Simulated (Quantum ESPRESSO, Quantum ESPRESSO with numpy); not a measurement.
# Band extrema and thermoelectric coefficients of BeSe, part 5 of 5

Wanted: the gap, valleys, effective masses and constant-relaxation-time transport of BeSe.

Quantum ESPRESSO 7.5; DFT LDA, scalar-relativistic, plane waves, GBRV ultrasoft pseudopotentials.

So far. Step 6 (Bands along a path): The path shows an indirect gap of 2.39 eV (valence top at Γ, conduction bottom at X). The least direct gap is 4.42 eV. Step 7 (Effective masses): The refined gap is 2.392 eV, within a few meV of the value on the ground-state mesh. The valence top is threefold here, which spin–orbit coupling would split.

The database entry behind the starting cell differs from later determinations by our own check (about 1.3 % short), so it need not match the best structure at ambient conditions.

### Step 8. Boltzmann transport at constant relaxation time

Boltzmann transport with one relaxation time: doping only moves the chemical potential, and τ drops out of the Seebeck and Hall coefficients.

This step: DFT LDA, scalar-relativistic, plane waves, GBRV ultrasoft pseudopotentials (Quantum ESPRESSO with numpy post-processing).

This step gave:

```
hole density-of-states mass at 300 K     : 1.63 m_e, all valleys
electron density-of-states mass at 300 K : 0.803 m_e, all valleys; rough where light
gap used                                 : 2.392 eV
```

Rigid bands, constant relaxation time; rows that the mesh does not resolve are left out; x, y and z agree. Transport, by row, the first 40 of 48 rows:

| T (K) | doping (cm^-3, + holes) | mu - E_VBM (eV) | S x (uV/K) | sigma/tau x (1/(Ω m s)) | kappa_e/tau x (W/(m K s)) | S² sigma/tau x (W/(m K² s)) | R_H, B along z (cm³/C) | Lorenz number (1e-8 V²/K²) | conductivity mass (m_e) | minority/majority carriers | mean S with tau ~ 1/DOS (uV/K) |
| --- | --- | --- | --- | --- | --- | --- | --- | --- | --- | --- | --- |
| 300 | -1.00e21 | 2.807 | -25.5 | 6.88e19 | 4.98e14 | 4.47e10 | -0.00546 | 2.41 | 0.41 | 3.60e-49 | -11.1 |
| 300 | -3.00e20 | 2.585 | -54.6 | 2.28e19 | 1.58e14 | 6.80e10 | -0.0188 | 2.31 | 0.371 | 6.40e-45 | -32.5 |
| 300 | -1.00e20 | 2.482 | -102.8 | 7.93e18 | 5.13e13 | 8.38e10 | -0.0568 | 2.16 | 0.355 | 1.00e-42 | -71.3 |
| 300 | -3.00e19 | 2.42 | -180.9 | 2.45e18 | 1.45e13 | 8.01e10 | -0.19 | 1.98 | 0.345 | 3.90e-41 | -139 |
| 300 | -1.00e19 | 2.381 | -267.1 | 8.25e17 | 4.67e12 | 5.88e10 | -0.568 | 1.89 | 0.342 | 5.20e-40 | -221.2 |
| 300 | -3.00e18 | 2.347 | -367.9 | 2.48e17 | 1.38e12 | 3.36e10 | -1.89 | 1.85 | 0.34 | 6.60e-39 | -320.2 |
| 300 | -1.00e18 | 2.317 | -461.7 | 8.28e16 | 4.58e11 | 1.77e10 | -5.68 | 1.84 | 0.34 | 6.20e-38 | -413.5 |
| 300 | -1.00e17 | 2.257 | -659.7 | 8.29e15 | 4.57e10 | 3.61e9 | -56.8 | 1.84 | 0.34 | 6.30e-36 | -611.3 |
| 300 | 1.00e17 | 0.1619 | 773.6 | 5.71e15 | 2.97e10 | 3.42e9 | 55.3 | 1.73 | 0.494 | 6.30e-36 | 715.8 |
| 300 | 1.00e18 | 0.1022 | 575.2 | 5.71e16 | 2.97e11 | 1.89e10 | 5.53 | 1.73 | 0.494 | 6.30e-38 | 517.8 |
| 300 | 3.00e18 | 0.0735 | 480.8 | 1.71e17 | 8.90e11 | 3.96e10 | 1.84 | 1.73 | 0.493 | 6.90e-39 | 424 |
| 300 | 1.00e19 | 0.0414 | 377.8 | 5.72e17 | 2.97e12 | 8.16e10 | 0.549 | 1.73 | 0.493 | 6.00e-40 | 323.2 |
| 300 | 3.00e19 | 0.0103 | 284.9 | 1.72e18 | 8.96e12 | 1.40e11 | 0.181 | 1.74 | 0.492 | 5.90e-41 | 236.3 |
| 300 | 1.00e20 | -0.0301 | 186.3 | 5.72e18 | 3.08e13 | 1.99e11 | 0.0527 | 1.79 | 0.492 | 3.70e-42 | 151.4 |
| 300 | 3.00e20 | -0.0843 | 105.5 | 1.67e19 | 1.01e14 | 1.86e11 | 0.0168 | 2.03 | 0.506 | 1.50e-43 | 79.5 |
| 300 | 1.00e21 | -0.1975 | 51 | 5.09e19 | 3.55e14 | 1.32e11 | 0.00482 | 2.32 | 0.553 | 5.80e-46 | 31.1 |
| 600 | -1.00e21 | 2.801 | -50.9 | 6.82e19 | 9.55e14 | 1.77e11 | -0.00544 | 2.33 | 0.413 | 4.90e-25 | -24.6 |
| 600 | -3.00e20 | 2.574 | -102.2 | 2.25e19 | 2.87e14 | 2.34e11 | -0.0188 | 2.13 | 0.376 | 1.30e-22 | -66.9 |
| 600 | -1.00e20 | 2.458 | -172.7 | 7.75e18 | 9.21e13 | 2.31e11 | -0.0567 | 1.98 | 0.364 | 3.70e-21 | -129.4 |
| 600 | -3.00e19 | 2.373 | -265.8 | 2.36e18 | 2.69e13 | 1.67e11 | -0.189 | 1.9 | 0.358 | 6.40e-20 | -217.8 |
| 600 | -1.00e19 | 2.31 | -357.1 | 7.92e17 | 8.87e12 | 1.01e11 | -0.568 | 1.87 | 0.356 | 6.60e-19 | -307.5 |
| 600 | -3.00e18 | 2.245 | -459.7 | 2.38e17 | 2.65e12 | 5.03e10 | -1.89 | 1.85 | 0.355 | 7.60e-18 | -409.5 |
| 600 | -1.00e18 | 2.188 | -554 | 7.94e16 | 8.82e11 | 2.44e10 | -5.68 | 1.85 | 0.355 | 7.00e-17 | -503.6 |
| 600 | -1.00e17 | 2.068 | -752.3 | 7.94e15 | 8.82e10 | 4.50e9 | -56.8 | 1.85 | 0.355 | 7.00e-15 | -701.8 |
| 600 | 1.00e17 | 0.3832 | 854.5 | 5.48e15 | 5.64e10 | 4.00e9 | 51.5 | 1.71 | 0.514 | 7.00e-15 | 810.6 |
| 600 | 1.00e18 | 0.264 | 656.1 | 5.48e16 | 5.64e11 | 2.36e10 | 5.15 | 1.71 | 0.514 | 7.00e-17 | 612.2 |
| 600 | 3.00e18 | 0.207 | 561.5 | 1.64e17 | 1.69e12 | 5.18e10 | 1.71 | 1.72 | 0.514 | 7.80e-18 | 517.7 |
| 600 | 1.00e19 | 0.1441 | 458 | 5.48e17 | 5.65e12 | 1.15e11 | 0.514 | 1.72 | 0.515 | 6.90e-19 | 414.5 |
| 600 | 3.00e19 | 0.0853 | 364 | 1.64e18 | 1.70e13 | 2.17e11 | 0.171 | 1.73 | 0.515 | 7.40e-20 | 321.4 |
| 600 | 1.00e20 | 0.0162 | 262.6 | 5.43e18 | 5.78e13 | 3.74e11 | 0.0508 | 1.77 | 0.519 | 5.80e-21 | 222.3 |
| 600 | 3.00e20 | -0.0601 | 175 | 1.60e19 | 1.81e14 | 4.89e11 | 0.0166 | 1.89 | 0.529 | 4.40e-22 | 137.9 |
| 600 | 1.00e21 | -0.1868 | 96.3 | 5.00e19 | 6.35e14 | 4.64e11 | 0.00485 | 2.12 | 0.563 | 1.10e-23 | 64.9 |
| 900 | -1.00e21 | 2.79 | -75.5 | 6.74e19 | 1.36e15 | 3.84e11 | -0.0054 | 2.25 | 0.418 | 7.50e-17 | -39.4 |
| 900 | -3.00e20 | 2.553 | -140.9 | 2.20e19 | 4.01e14 | 4.36e11 | -0.0187 | 2.03 | 0.385 | 5.30e-15 | -97.5 |
| 900 | -1.00e20 | 2.419 | -220.6 | 7.54e18 | 1.30e14 | 3.67e11 | -0.0564 | 1.91 | 0.374 | 8.90e-14 | -172 |
| 900 | -3.00e19 | 2.308 | -318.3 | 2.29e18 | 3.84e13 | 2.32e11 | -0.188 | 1.86 | 0.369 | 1.30e-12 | -267.1 |
| 900 | -1.00e19 | 2.217 | -411.1 | 7.66e17 | 1.27e13 | 1.30e11 | -0.566 | 1.85 | 0.368 | 1.20e-11 | -359.1 |
| 900 | -3.00e18 | 2.122 | -514.2 | 2.30e17 | 3.82e12 | 6.09e10 | -1.89 | 1.84 | 0.367 | 1.40e-10 | -461.9 |
| 900 | -1.00e18 | 2.036 | -608.7 | 7.68e16 | 1.27e12 | 2.84e10 | -5.66 | 1.84 | 0.367 | 1.20e-9 | -556.3 |
| 900 | -1.00e17 | 1.857 | -807.1 | 7.68e15 | 1.27e11 | 5.00e9 | -56.6 | 1.84 | 0.367 | 1.20e-7 | -754.6 |

Mean of the diagonal. The Seebeck coefficient by p-type doping:

| p-type doping (cm^-3) | 300 K (μV/K) | 600 K (μV/K) | 900 K (μV/K) |
| --- | --- | --- | --- |
| 1.0e17 | 774 | 854 | 905 |
| 1.0e18 | 575 | 656 | 706 |
| 3.0e18 | 481 | 562 | 612 |
| 1.0e19 | 378 | 458 | 508 |
| 3.0e19 | 285 | 364 | 414 |
| 1.0e20 | 186 | 263 | 312 |
| 3.0e20 | 106 | 175 | 222 |
| 1.0e21 | 51 | 96.3 | 133 |

Density of states against energy, zero at the valence-band maximum; read off at these points:

energy (eV), density of states (states/eV/cell) and a bar:
```
   -1.500       1.33 #############################
   -1.400       1.40 ##############################
   -1.250       1.31 ############################
   -1.000       0.93 ####################
   -0.750       0.64 ##############
   -0.500       0.41 #########
   -0.250       0.28 ######
    0.000       0.01 
    0.250       0.00 
    0.500       0.00 
    0.750       0.00 
    1.000       0.00 
    1.250       0.00 
    1.500       0.00 
    1.750       0.00 
    2.000       0.00 
    2.250       0.00 
    2.500       0.06 #
    2.750       0.12 ##
    3.000       0.19 ####
    3.250       0.24 #####
    3.500       0.35 #######
    3.750       0.45 ##########
```

Settings: bands on 22×22×22 points, 2036 star functions (5 a point), sums on 120×120×120; no shift of the gap.

The thermal density-of-states mass of electrons, 0.80 mₑ, agrees with 0.79 mₑ from the curvature and the valley count.

### Step 9. What came out

| Quantity | Value |
| --- | --- |
| gap | 2.392 eV, indirect |
| valence-band maximum | Γ |
| conduction-band minimum | X |
| electron masses (mₑ) | 0.257, 0.257, 0.832 |
| electron valleys | 3 |
| hole masses along [100], from the top branch down (mₑ) | 0.445, 0.445, 0.237 |
| hole masses along [111], from the top branch down (mₑ) | 1.06, 1.06, 0.146 |
| Seebeck coefficient at 300 K, n-type 1e19 cm⁻³ (x, y, z) | -267, -267, -267 µV/K |
| Seebeck coefficient at 300 K, p-type 1e19 cm⁻³ (x, y, z) | 378, 378, 378 µV/K |

What this shows: BeSe has an indirect gap of 2.39 eV at this level, from Γ to X, with conductivity masses of 0.33 mₑ (from the curvature) for electrons and 0.49 mₑ (thermal average) for holes. The conduction valley is strongly anisotropic: its heaviest mass is 3.2 times its lightest. The valence top is 3-fold degenerate, so holes have several branches whose masses depend on direction. Spin–orbit coupling, left out here, would split a branch off, which lowers the hole density of states and the p-type Seebeck coefficient. At 1e20 cm⁻³ and 300 K the power factor over τ is larger for holes, by a factor of 2.4; equal relaxation times are assumed, which favours heavy bands. Between 1e17 and 1e18 cm⁻³ the Seebeck coefficient of holes falls by 198 µV/K, the (k/e) ln 10 = 198 µV/K a decade of a non-degenerate gas. Semilocal functionals usually give gaps that are too small, and light masses that are too light along with them. Spin–orbit coupling is left out, which can shift and split bands of the heavier elements.

Measured cost of this study's runs, whether or not they are used above (Quantum ESPRESSO's pw.x, LDA, BeSe, 2 atoms, cutoff 45 Ry), all on 4 MPI ranks of Arm Neoverse V2, shared host:

| run | k-mesh | dense mesh | runs | wall time |
| --- | --- | --- | --- | --- |
| SCF | 6×6×6 | – | 1 | 1.6 s |
| cell relaxation | 8×8×8 | – | 1 | 8.2 s |
| SCF | 8×8×8 | – | 1 | 2.5 s |
| states at fixed density | 22×22×22 | 22×22×22 | 1 | 26 s |
| bands at fixed density | – | – | 2 | 4.5 to 7.8 s each |

Each time is that of one step. Some steps read the files of earlier runs, which need not all be listed here.

[Launcher and loader lines and one remark on files are left out of these logs.]

[Logs are printed without paths, hosts, clocks, repeated set-up lines and the standing remarks that a program may print on its own settings, such as how far it seeks lower states.]

[Hosts, paths, dates, database ids (printed as entryN), source tags and the programs' standing remarks are cut or masked in the printed files.]
